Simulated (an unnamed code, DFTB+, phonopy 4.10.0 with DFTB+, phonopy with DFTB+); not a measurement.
# AgI (Iodargyrite): cheap methods against DFT phonons, part 3 of 4

What does a cheap method lose on the vibrations of AgI (Iodargyrite)?

unnamed code; DFT PBE, scalar-relativistic, plane waves, PAW (first level; the others are named where they enter).

So far, highest frequency (cm⁻¹): step 5 (reference phonons by linear response) 111.

The database entry behind the starting cell is an old determination (1935), so it need not match the best structure at ambient conditions.

## 8. From forces to phonons, DFTB+ GFN1-xTB

Level of this step: GFN1-xTB tight binding, periodic (phonopy 4.10.0 with DFTB+).

Forces over shifts give the constants, symmetry fills in the rest, and the drift of the forces is removed so that the acoustic modes vanish at Γ. Only wavevectors that fit the supercell are exact.

phonons.py reads:

```python
import numpy as np
import phonopy

ph = phonopy.load('phonopy_disp.yaml', produce_fc=False, is_nac=False)
f = np.load('forces.npy')
ph.forces = f - f.mean(axis=1, keepdims=True)
ph.produce_force_constants()
ph.symmetrize_force_constants()
ph.run_mesh([3, 3, 2], is_gamma_center=True)
m = ph.get_mesh_dict()
for q, w, x in zip(m['qpoints'], m['weights'], m['frequencies']):
    print('q', np.round(q, 4), 'weight', w, 'THz', np.round(x, 3))
ph.run_mesh([15, 15, 15], is_gamma_center=True)
ph.run_thermal_properties(temperatures=[100, 300], cutoff_frequency=0.05)
for t, F, S, C in zip(*ph.thermal_properties.thermal_properties):
    print(f'T {t:.0f} K  F {F:.3f} kJ/mol  S {S:.3f} J/K/mol  Cv {C:.3f} J/K/mol')
```

Launch:

```bash
$ python phonons.py
```

What it wrote:

```text
<dir> DeprecationWarning: get_mesh_dict() is deprecated. Use the mesh property to access the Mesh result object; its qpoints, weights, frequencies, eigenvectors, and group_velocities attributes replace the dict keys.
  m = ph.get_mesh_dict()
q [0. 0. 0.] weight 1 THz [-0.    -0.     0.     0.949  0.949  2.981  4.218  4.242  4.242  4.261
  4.262  4.262]
q [0.3333 0.     0.    ] weight 6 THz [0.843 0.999 1.291 1.754 2.272 3.29  3.785 4.304 4.309 4.31  4.368 4.465]
q [0.3333 0.3333 0.    ] weight 2 THz [1.486 1.492 1.492 1.785 3.081 3.081 3.84  3.84  4.402 4.402 4.424 4.439]
q [ 0.   0.  -0.5] weight 1 THz [0.707 0.707 0.707 0.707 2.012 2.012 4.247 4.247 4.247 4.247 4.457 4.457]
q [ 0.3333  0.     -0.5   ] weight 6 THz [1.116 1.116 1.266 1.266 2.79  2.79  4.195 4.195 4.302 4.302 4.36  4.36 ]
q [ 0.3333  0.3333 -0.5   ] weight 2 THz [1.158 1.158 1.661 1.661 3.254 3.254 3.871 3.871 4.333 4.333 4.427 4.427]
T 100 K  F 3.092 kJ/mol  S 88.596 J/K/mol  Cv 82.206 J/K/mol
T 300 K  F -26.307 kJ/mol  S 189.767 J/K/mol  Cv 97.486 J/K/mol
```

Numbers from this step:

```yaml
mean_frequency: 100 cm⁻¹
debye_temperature_second_moment: 205 K
logarithmic_mean_frequency: 85.6 cm⁻¹
highest_optical_zone_centre_mode_no_lo_to_term: 142.2 cm⁻¹
lowest_optical_zone_centre_mode: 31.65 cm⁻¹
lowest_mode_on_the_q_mesh_acoustic_ones_at_the_zone_centre_apart: 23.59 cm⁻¹
zero_point_energy_per_atom: 18.59 meV
heat_capacity_at_300_k: 24.37 J/(mol atoms K)
vibrational_entropy_at_300_k: 47.47 J/(mol atoms K)
```

No LO-TO term; unit eigenvectors of the mass-weighted matrix. The modes at Γ (shares of kinetic energy by element, %):

| mode | frequency (cm⁻¹) | Ag % | I % |
| --- | --- | --- | --- |
| 1 | 0.0 | 46 | 54 |
| 2 | 0.0 | 46 | 54 |
| 3 | 0.0 | 46 | 54 |
| 4 | 31.6 | 48 | 52 |
| 5 | 31.6 | 48 | 52 |
| 6 | 99.4 | 58 | 42 |
| 7 | 140.7 | 42 | 58 |
| 8 | 141.5 | 52 | 48 |
| 9 | 141.5 | 52 | 48 |
| 10 | 142.1 | 54 | 46 |
| 11 | 142.1 | 54 | 46 |
| 12 | 142.1 | 54 | 46 |

Frequencies (cm⁻¹) at each irreducible wavevector; negative means imaginary. Frequencies by wavevector:

| q (fractions) | star | mode 1 | mode 2 | mode 3 | mode 4 | mode 10 | mode 11 | mode 12 |
| --- | --- | --- | --- | --- | --- | --- | --- | --- |
| 0 0 0 | 1 | 0 | 0 | 0 | 31.65 | 142.1 | 142.2 | 142.2 |
| 0.3333 0 0 | 6 | 28.11 | 33.32 | 43.05 | 58.5 | 143.8 | 145.7 | 148.9 |
| 0.3333 0.3333 0 | 2 | 49.58 | 49.77 | 49.77 | 59.53 | 146.8 | 147.6 | 148.1 |
| 0 0 -0.5 | 1 | 23.59 | 23.59 | 23.59 | 23.59 | 141.7 | 148.7 | 148.7 |
| 0.3333 0 -0.5 | 6 | 37.22 | 37.22 | 42.22 | 42.22 | 143.5 | 145.4 | 145.4 |
| 0.3333 0.3333 -0.5 | 2 | 38.61 | 38.61 | 55.4 | 55.4 | 144.5 | 147.7 | 147.7 |

Phonopy, no LO-TO term. Phonon branches along the path, in cm⁻¹:

| point | branch 1 | branch 2 | branch 3 | branch 4 | branch 9 | branch 10 | branch 11 | branch 12 |
| --- | --- | --- | --- | --- | --- | --- | --- | --- |
| Γ | 0 | 0 | 0 | 32 | 142 | 142 | 142 | 142 |
| halfway | 22 | 25 | 39 | 54 | 143 | 144 | 146 | 148 |
| M | 34 | 43 | 48 | 59 | 143 | 144 | 146 | 148 |
| halfway | 42 | 45 | 52 | 58 | 146 | 146 | 146 | 148 |
| K | 50 | 50 | 50 | 60 | 147 | 147 | 148 | 148 |
| halfway | 29 | 29 | 43 | 55 | 144 | 145 | 145 | 148 |
| Γ | 0 | 0 | 0 | 32 | 142 | 142 | 142 | 142 |
| halfway | 13 | 13 | 30 | 30 | 142 | 142 | 145 | 145 |
| A | 24 | 24 | 24 | 24 | 142 | 142 | 149 | 149 |
| halfway | 33 | 33 | 40 | 40 | 143 | 143 | 146 | 146 |
| L | 42 | 42 | 43 | 43 | 144 | 144 | 144 | 144 |
| halfway | 40 | 40 | 50 | 50 | 144 | 144 | 146 | 146 |
| H | 39 | 39 | 55 | 55 | 144 | 144 | 148 | 148 |
| halfway | 37 | 37 | 41 | 41 | 144 | 144 | 146 | 146 |
| A | 24 | 24 | 24 | 24 | 142 | 142 | 149 | 149 |
| jump to L | 42 | 42 | 43 | 43 | 144 | 144 | 144 | 144 |
| halfway | 36 | 41 | 46 | 52 | 143 | 144 | 145 | 147 |
| M | 34 | 43 | 48 | 59 | 143 | 144 | 146 | 148 |
| jump to H | 39 | 39 | 55 | 55 | 144 | 144 | 148 | 148 |
| halfway | 44 | 44 | 52 | 58 | 146 | 146 | 148 | 148 |
| K | 50 | 50 | 50 | 60 | 147 | 147 | 148 | 148 |

Phonopy on the run's constants, 15x15x7 mesh, Gaussian sigma 2.0 cm-1. Phonon density of states against wavenumber; read off at these points; values in 1/cm⁻¹/cell:

| wavenumber (cm⁻¹) | Ag | I |
| --- | --- | --- |
| -5.0 | 5.5e-6 | 1.1e-5 |
| 0.0 | 1.8e-4 | 2.1e-4 |
| 5.0 | 7.3e-4 | 8.5e-4 |
| 10.0 | 0.00236 | 0.00275 |
| 15.0 | 0.00545 | 0.00630 |
| 20.0 | 0.0103 | 0.0117 |
| 25.0 | 0.0188 | 0.0211 |
| 30.0 | 0.0351 | 0.0384 |
| 35.0 | 0.0639 | 0.0682 |
| 39.1 | 0.0873 | 0.0911 |
| 40.0 | 0.0870 | 0.0902 |
| 45.0 | 0.0735 | 0.0736 |
| 50.0 | 0.0561 | 0.0540 |
| 55.0 | 0.0414 | 0.0385 |
| 60.0 | 0.0159 | 0.0149 |
| 65.0 | 0.00534 | 0.00540 |
| 70.0 | 0.00574 | 0.00569 |
| 75.0 | 0.00903 | 0.00865 |
| 80.0 | 0.00992 | 0.00922 |
| 85.0 | 0.0143 | 0.0127 |
| 90.0 | 0.0201 | 0.0169 |
| 95.0 | 0.0274 | 0.0216 |
| 100.0 | 0.0321 | 0.0232 |
| 105.0 | 0.0334 | 0.0208 |
| 108.9 | 0.0407 | 0.0204 |
| 110.0 | 0.0404 | 0.0186 |
| 115.0 | 0.0200 | 0.00451 |
| 120.0 | 0.00189 | 0.00688 |
| 125.0 | 0.0130 | 0.0354 |
| 130.0 | 0.0253 | 0.0425 |
| 135.0 | 0.0381 | 0.0508 |
| 140.0 | 0.0983 | 0.100 |
| 145.0 | 0.342 | 0.339 |
| 150.0 | 0.0566 | 0.0605 |
| 155.0 | 1.8e-4 | 1.9e-4 |
| 160.0 | 0 | 0 |

Harmonic thermodynamic functions per atom, summed over the density of states scaled to three modes an atom; melting is ignored. Thermodynamic functions:

| T (K) | F_vib (meV/atom) | S (J/mol-atom/K) | C_V (J/mol-atom/K) |
| --- | --- | --- | --- |
| 0 | 18.59 | 0 | 0 |
| 50 | 16.52 | 10.2 | 13.4 |
| 100 | 7.99 | 22.17 | 20.55 |
| 200 | -23.78 | 37.71 | 23.69 |
| 300 | -68.24 | 47.47 | 24.37 |
| 400 | -121.3 | 54.52 | 24.62 |
| 500 | -180.7 | 60.03 | 24.74 |
| 600 | -245.3 | 64.54 | 24.8 |
| 700 | -314.3 | 68.37 | 24.84 |
| 800 | -386.9 | 71.69 | 24.86 |
| 900 | -462.7 | 74.62 | 24.88 |
| 1000 | -541.5 | 77.24 | 24.89 |

The top of the spectrum, reached at another wavevector, goes from 111 cm⁻¹ in the first level to 149 cm⁻¹ in the same cell, which was relaxed with PBE and not with GFN1-xTB.

## 9. Side by side: unnamed-code PBE and DFTB+ GFN1-xTB

Modes are matched by rank at each shared wavevector, so modes of unlike symmetry can be paired where their order differs.

Numbers from this step:

```yaml
root_mean_square_difference: 33.28 cm⁻¹
largest_difference: 51.1 cm⁻¹
```

The 12 of 69 modes that differ most. Frequencies side by side:

| q (reciprocal lattice) | mode | unnamed-code PBE (cm⁻¹) | DFTB+ GFN1-xTB (cm⁻¹) |
| --- | --- | --- | --- |
| 0 0 0 | 7 | 89.61 | 140.7 |
| 0 0 0 | 8 | 90.95 | 141.5 |
| 0 0 0 | 9 | 90.95 | 141.5 |
| 0 0 0 | 10 | 95.41 | 142.1 |
| 0 0 0 | 11 | 95.41 | 142.2 |
| 0 0 -0.5 | 7 | 92.97 | 141.7 |
| 0 0 -0.5 | 8 | 92.97 | 141.7 |
| 0 0 -0.5 | 9 | 92.97 | 141.7 |
| 0 0 -0.5 | 10 | 92.97 | 141.7 |
| 0 0.3333 0 | 8 | 95.54 | 143.6 |
| 0 0.3333 0 | 9 | 98.35 | 143.7 |
| 0 0.3333 -0.5 | 9 | 99.87 | 143.5 |

Differences on the mesh leave out the acoustic modes at Γ and count each listed wavevector once.

The largest difference on the solved modes is 51.1 cm⁻¹, 46 % of the first level's highest frequency, between 90 and 141 cm⁻¹ as paired by rank.

## 10. The level's own cell, DFTB+ GFN1-xTB

A level has its own equilibrium cell, which is sought here; levels that aren't relaxed below take the first one's cell. 

relax.py reads:

```python
import os
import numpy as np
from ase.io import read, write
from ase.units import Rydberg
from ase.calculators.dftb import Dftb
from ase.constraints import FixSymmetry
from ase.optimize import BFGS
from ase.filters import FrechetCellFilter

def calculator(label):
    return Dftb(label=label, directory=label, kpts={'size': (6, 6, 4), 'gamma': True}, Hamiltonian_='xTB', Hamiltonian_Method='GFN1-xTB', Hamiltonian_SCCTolerance=1e-8, Hamiltonian_MaxSCCIterations=200, Hamiltonian_Filling='Fermi { Temperature [K] = 300 }', Hamiltonian_Mixer='Broyden { MixingParameter = 0.1 }')

atoms = read('POSCAR')
atoms.set_constraint(FixSymmetry(atoms))
atoms.calc = calculator('relax')
opt = BFGS(FrechetCellFilter(atoms), trajectory='relax.traj')
if not opt.run(fmax=0.002, steps=60):
    raise RuntimeError('relaxation not converged')
print('cell', atoms.cell.cellpar().round(4), 'volume per atom', round(atoms.get_volume() / len(atoms), 4))
atoms.set_constraint()
if not os.environ.get('OMPI_COMM_WORLD_RANK', '0').strip('0'):
    write('POSCAR_relaxed', atoms, format='vasp', direct=True, parallel=False)
```

POSCAR reads:

```
Ag I 
 1.0000000000000000
     4.6851566863820659   -0.0000000000288631    0.0000000000000000
    -2.3425783431660370    4.0574647111318223   -0.0000000000000000
     0.0000000000000000    0.0000000000000000    7.6631060958659116
 Ag  I  
   2   2
Direct
  0.6666666666666667  0.3333333333333333  0.6276225898763033
  0.3333333333333335  0.6666666666666667  0.1276225898763033
  0.6666666666666667  0.3333333333333333  0.0023774101236967
  0.3333333333333335  0.6666666666666667  0.5023774101236966
```

Launch:

```bash
$ OMP_NUM_THREADS=2 python relax.py
```

What it wrote:

```text
[clock times left out]
Step          Energy          fmax
BFGS:    0     -429.959432        0.163125
BFGS:    1     -429.960471        0.148143
BFGS:    2     -429.965019        0.021254
[...]
BFGS:   10     -429.965168        0.005055
BFGS:   11     -429.965173        0.001829
cell [  4.6504   4.6504   7.6432  90.      90.     120.    ] volume per atom 35.7865
```

Relaxation path:

| step | energy less that of the first step (eV) | largest force (eV/Å) | volume (Å³) |
| --- | --- | --- | --- |
| 1 | 0.0000 | 0.0118 | 145.67 |
| 2 | -0.0010 | 0.0108 | 145.43 |
| 3 | -0.0056 | 0.0013 | 143.12 |
| 4 | -0.0056 | 0.0020 | 143.18 |
| 5 | -0.0056 | 0.0035 | 143.22 |
| 6 | -0.0056 | 0.0070 | 143.28 |
| 7 | -0.0057 | 0.0107 | 143.28 |
| 8 | -0.0057 | 0.0125 | 143.23 |
| 9 | -0.0057 | 0.0112 | 143.16 |
| 10 | -0.0057 | 0.0075 | 143.12 |
| 11 | -0.0057 | 0.0028 | 143.11 |
| 12 | -0.0057 | 0.0001 | 143.15 |

| conventional cell, symmetrised | before | after | change |
| --- | --- | --- | --- |
| a (Å) | 4.685 | 4.650 | -0.7 % |
| b (Å) | 4.685 | 4.650 | -0.7 % |
| c (Å) | 7.663 | 7.643 | -0.3 % |
| volume (Å³/atom) | 36.42 | 35.79 | -1.7 % |

The relaxed structure:

```xyz
4
Lattice="4.6504 0.0000 0.0000 -2.3252 4.0273 0.0000 0.0000 0.0000 7.6432" Properties=species:S:1:pos:R:3 pbc="T T T"
Ag    2.3252    1.3424    4.8027
Ag    0.0000    2.6849    0.9811
I     2.3252    1.3424    0.0125
I     0.0000    2.6849    3.8341
```

Numbers from this step:

```yaml
volume_per_atom: 35.79 Å³
```

Its volume is 1.7 % below that of the first level.

## 11. Forces on displaced supercells, DFTB+ GFN1-xTB (own cell)

forces.py reads:

```python
import os
import numpy as np
from ase.io import read, write
from ase.units import Rydberg
from ase.calculators.dftb import Dftb
from glob import glob

def calculator(label):
    return Dftb(label=label, directory=label, kpts={'size': (2, 2, 2), 'gamma': True}, Hamiltonian_='xTB', Hamiltonian_Method='GFN1-xTB', Hamiltonian_SCCTolerance=1e-8, Hamiltonian_MaxSCCIterations=200, Hamiltonian_Filling='Fermi { Temperature [K] = 300 }', Hamiltonian_Mixer='Broyden { MixingParameter = 0.1 }')

forces = []
for name in sorted(glob('POSCAR-*')):
    atoms = read(name, format='vasp')
    atoms.calc = calculator(name.replace('POSCAR', 'disp'))
    forces.append(atoms.get_forces())
    print(name, 'energy', round(atoms.get_potential_energy(), 6), 'eV  largest force', round(float(abs(forces[-1]).max()), 5), 'eV/A', flush=True)
np.save('forces.npy', np.array(forces))
```

POSCAR reads:

```
Ag I 
 1.0000000000000000
     4.6503647190165323    0.0000000000000000    0.0000000000000000
    -2.3251823345082658    4.0273339979649574    0.0000000000000000
     0.0000000000000000    0.0000000000000000    7.6431968999999995
 Ag  I  
   2   2
Direct
  0.6666666666666666  0.3333333333333334  0.6283606000000000
  0.3333333333333334  0.6666666666666667  0.1283606000000001
  0.6666666666666666  0.3333333333333334  0.0016394000000000
  0.3333333333333334  0.6666666666666667  0.5016394000000001
```

displace.py reads:

```python
import phonopy
from phonopy.interface.calculator import read_crystal_structure, write_supercells_with_displacements
cell, info = read_crystal_structure('POSCAR', interface_mode='vasp')
ph = phonopy.Phonopy(cell, supercell_matrix=[3, 3, 2], primitive_matrix='P')
ph.generate_displacements(distance=0.01)
write_supercells_with_displacements('vasp', ph.supercell, ph.supercells_with_displacements)
ph.save('phonopy_disp.yaml')
print(len(ph.supercells_with_displacements), 'displaced supercells of', len(ph.supercell), 'atoms')
```

Launch:

```bash
$ python displace.py
$ OMP_NUM_THREADS=2 python forces.py
```

What it wrote:

```text
POSCAR-001 energy -7739.372865 eV  largest force 0.03845 eV/A
POSCAR-002 energy -7739.372861 eV  largest force 0.038 eV/A
POSCAR-003 energy -7739.372811 eV  largest force 0.04522 eV/A
POSCAR-004 energy -7739.372816 eV  largest force 0.04572 eV/A
```

The largest force components lie between 0.038 and 0.046 eV/Å.

## 12. Force constants by phonopy, DFTB+ GFN1-xTB (own cell)

phonons.py is that of step 8.

Launch:

```bash
$ python phonons.py
```

What it wrote:

```text
<dir> DeprecationWarning: get_mesh_dict() is deprecated. Use the mesh property to access the Mesh result object; its qpoints, weights, frequencies, eigenvectors, and group_velocities attributes replace the dict keys.
  m = ph.get_mesh_dict()
q [0. 0. 0.] weight 1 THz [-0.     0.     0.     0.908  0.908  3.039  4.355  4.393  4.393  4.4
  4.4    4.414]
q [0.3333 0.     0.    ] weight 6 THz [0.808 0.978 1.239 1.722 2.314 3.382 3.888 4.458 4.459 4.475 4.511 4.644]
q [0.3333 0.3333 0.    ] weight 2 THz [1.461 1.461 1.461 1.743 3.152 3.152 3.957 3.957 4.578 4.578 4.593 4.62 ]
q [ 0.   0.  -0.5] weight 1 THz [0.683 0.683 0.683 0.683 2.056 2.056 4.392 4.392 4.392 4.392 4.59  4.59 ]
q [ 0.3333  0.     -0.5   ] weight 6 THz [1.075 1.075 1.228 1.228 2.853 2.853 4.318 4.318 4.462 4.462 4.531 4.531]
q [ 0.3333  0.3333 -0.5   ] weight 2 THz [1.102 1.102 1.629 1.629 3.315 3.315 4.    4.    4.508 4.508 4.602 4.602]
T 100 K  F 3.265 kJ/mol  S 88.026 J/K/mol  Cv 81.336 J/K/mol
T 300 K  F -25.952 kJ/mol  S 188.730 J/K/mol  Cv 97.346 J/K/mol
```

Numbers from this step:

```yaml
mean_frequency: 102.5 cm⁻¹
debye_temperature_second_moment: 211 K
logarithmic_mean_frequency: 86.6 cm⁻¹
highest_optical_zone_centre_mode_no_lo_to_term: 147.2 cm⁻¹
lowest_optical_zone_centre_mode: 30.3 cm⁻¹
lowest_mode_on_the_q_mesh_acoustic_ones_at_the_zone_centre_apart: 22.79 cm⁻¹
zero_point_energy_per_atom: 19.05 meV
heat_capacity_at_300_k: 24.34 J/(mol atoms K)
vibrational_entropy_at_300_k: 47.20 J/(mol atoms K)
```

No LO-TO term; unit eigenvectors of the mass-weighted matrix. The modes at Γ (shares of kinetic energy by element, %):

| mode | frequency (cm⁻¹) | Ag % | I % |
| --- | --- | --- | --- |
| 1 | 0.0 | 46 | 54 |
| 2 | 0.0 | 46 | 54 |
| 3 | 0.0 | 46 | 54 |
| 4 | 30.3 | 48 | 52 |
| 5 | 30.3 | 48 | 52 |
| 6 | 101.4 | 58 | 42 |
| 7 | 145.3 | 42 | 58 |
| 8 | 146.5 | 52 | 48 |
| 9 | 146.5 | 52 | 48 |
| 10 | 146.8 | 54 | 46 |
| 11 | 146.8 | 54 | 46 |
| 12 | 147.2 | 54 | 46 |

Frequencies (cm⁻¹) at each irreducible wavevector; negative means imaginary. Frequencies by wavevector:

| q (fractions) | star | mode 1 | mode 2 | mode 3 | mode 4 | mode 10 | mode 11 | mode 12 |
| --- | --- | --- | --- | --- | --- | --- | --- | --- |
| 0 0 0 | 1 | 0 | 0 | 0 | 30.3 | 146.8 | 146.8 | 147.2 |
| 0.3333 0 0 | 6 | 26.94 | 32.63 | 41.33 | 57.43 | 149.3 | 150.5 | 154.9 |
| 0.3333 0.3333 0 | 2 | 48.74 | 48.74 | 48.74 | 58.15 | 152.7 | 153.2 | 154.1 |
| 0 0 -0.5 | 1 | 22.79 | 22.79 | 22.79 | 22.79 | 146.5 | 153.1 | 153.1 |
| 0.3333 0 -0.5 | 6 | 35.86 | 35.86 | 40.97 | 40.97 | 148.8 | 151.2 | 151.2 |
| 0.3333 0.3333 -0.5 | 2 | 36.76 | 36.76 | 54.34 | 54.34 | 150.4 | 153.5 | 153.5 |

Phonopy, no LO-TO term. The phonon branches at the labelled points (cm⁻¹):

| point | branch 1 | branch 2 | branch 3 | branch 4 | branch 9 | branch 10 | branch 11 | branch 12 |
| --- | --- | --- | --- | --- | --- | --- | --- | --- |
| Γ | 0 | 0 | 0 | 30 | 146 | 147 | 147 | 147 |
| halfway | 21 | 24 | 37 | 53 | 148 | 149 | 150 | 154 |
| M | 32 | 42 | 46 | 57 | 148 | 150 | 151 | 155 |
| halfway | 41 | 44 | 50 | 56 | 151 | 152 | 152 | 154 |
| K | 49 | 49 | 49 | 58 | 153 | 153 | 153 | 154 |
| halfway | 28 | 28 | 42 | 54 | 149 | 150 | 150 | 154 |
| Γ | 0 | 0 | 0 | 30 | 146 | 147 | 147 | 147 |
| halfway | 13 | 13 | 28 | 28 | 147 | 147 | 150 | 150 |
| A | 23 | 23 | 23 | 23 | 146 | 146 | 153 | 153 |
| halfway | 32 | 32 | 40 | 40 | 148 | 148 | 151 | 151 |
| L | 40 | 40 | 41 | 41 | 149 | 149 | 150 | 150 |
| halfway | 38 | 38 | 49 | 49 | 150 | 150 | 152 | 152 |
| H | 37 | 37 | 54 | 54 | 150 | 150 | 154 | 154 |
| halfway | 36 | 36 | 40 | 40 | 150 | 150 | 151 | 151 |
| A | 23 | 23 | 23 | 23 | 146 | 146 | 153 | 153 |
| jump to L | 40 | 40 | 41 | 41 | 149 | 149 | 150 | 150 |
| halfway | 35 | 40 | 44 | 51 | 149 | 150 | 150 | 153 |
| M | 32 | 42 | 46 | 57 | 148 | 150 | 151 | 155 |
| jump to H | 37 | 37 | 54 | 54 | 150 | 150 | 154 | 154 |
| halfway | 43 | 43 | 51 | 57 | 152 | 152 | 153 | 154 |
| K | 49 | 49 | 49 | 58 | 153 | 153 | 153 | 154 |

The phonon density of states has structure finer than the step of the table below, so its rows give means over 10 cm⁻¹, whole bins alone (the curve runs from -10 to 170 cm⁻¹). Peaks (cm⁻¹: height): Ag 37.4: 0.0872, 150.4: 0.315; I 37.4: 0.0914, 150.4: 0.310.

Phonopy on the run's constants, 15x15x7 mesh, Gaussian sigma 2.0 cm-1. Phonon density of states against wavenumber; means over each step; values in 1/cm⁻¹/cell:

| wavenumber (cm⁻¹) | Ag | I |
| --- | --- | --- |
| 0 | 2.2e-4 | 2.6e-4 |
| 10 | 0.00289 | 0.00335 |
| 20 | 0.0125 | 0.0141 |
| 30 | 0.0438 | 0.0475 |
| 40 | 0.0799 | 0.0825 |
| 50 | 0.0516 | 0.0498 |
| 60 | 0.0150 | 0.0142 |
| 70 | 0.00574 | 0.00569 |
| 80 | 0.00980 | 0.00912 |
| 90 | 0.0178 | 0.0150 |
| 100 | 0.0294 | 0.0218 |
| 110 | 0.0352 | 0.0187 |
| 120 | 0.0118 | 0.00532 |
| 130 | 0.0149 | 0.0332 |
| 140 | 0.0432 | 0.0542 |
| 150 | 0.214 | 0.212 |
| 160 | 0.0121 | 0.0130 |

Harmonic thermodynamic functions per atom, summed over the density of states scaled to three modes an atom; melting is ignored. Thermodynamic functions:

| T (K) | F_vib (meV/atom) | S (J/mol-atom/K) | C_V (J/mol-atom/K) |
| --- | --- | --- | --- |
| 0 | 19.05 | 0 | 0 |
| 50 | 16.94 | 10.25 | 13.12 |
| 100 | 8.44 | 22.02 | 20.34 |
| 200 | -23.11 | 37.46 | 23.62 |
| 300 | -67.3 | 47.2 | 24.34 |
| 400 | -120 | 54.25 | 24.6 |
| 500 | -179.2 | 59.75 | 24.72 |
| 600 | -243.6 | 64.26 | 24.79 |
| 700 | -312.2 | 68.09 | 24.83 |
| 800 | -384.5 | 71.41 | 24.86 |
| 900 | -460.1 | 74.33 | 24.88 |
| 1000 | -538.5 | 76.96 | 24.89 |

The top of the spectrum, reached at another wavevector, goes from 111 cm⁻¹ in the first level to 155 cm⁻¹, in a cell 1.7 % smaller.

## 13. The two compared: unnamed-code PBE and DFTB+ GFN1-xTB (own cell)

Modes are paired by rank here, not by symmetry.

Numbers from this step:

```
root-mean-square difference : 36.7 cm⁻¹
largest difference          : 55.65 cm⁻¹
```

The 12 of 69 modes that differ most. Frequencies side by side:

| q (reciprocal lattice) | mode | unnamed-code PBE (cm⁻¹) | DFTB+ GFN1-xTB (own cell) (cm⁻¹) |
| --- | --- | --- | --- |
| 0 0 0 | 7 | 89.61 | 145.3 |
| 0 0 0 | 8 | 90.95 | 146.5 |
| 0 0 0 | 9 | 90.95 | 146.5 |
| 0 0 0 | 10 | 95.41 | 146.8 |
| 0 0 0 | 11 | 95.41 | 146.8 |
| 0 0 -0.5 | 7 | 92.97 | 146.5 |
| 0 0 -0.5 | 8 | 92.97 | 146.5 |
| 0 0 -0.5 | 9 | 92.97 | 146.5 |
| 0 0 -0.5 | 10 | 92.97 | 146.5 |
| 0 0.3333 0 | 8 | 95.54 | 148.7 |
| 0 0.3333 0 | 9 | 98.35 | 148.7 |
| 0.3333 0.3333 -0.5 | 9 | 101 | 150.4 |

Differences on the mesh leave out the acoustic modes at Γ and count each listed wavevector once.

The largest difference on the solved modes is 55.6 cm⁻¹, 50 % of the first level's highest frequency, between 90 and 145 cm⁻¹ as paired by rank.

(Continued in part 4 of 4.)

[Host names and launcher messages were left out of these logs when they were recorded.]

[Logs are printed without paths, hosts, clocks, repeated set-up lines and the standing remarks that a program may print on its own settings, such as how far it seeks lower states.]

[Hosts, paths, dates, database ids (printed as entryN), source tags and the programs' standing remarks are cut or masked in the printed files.]
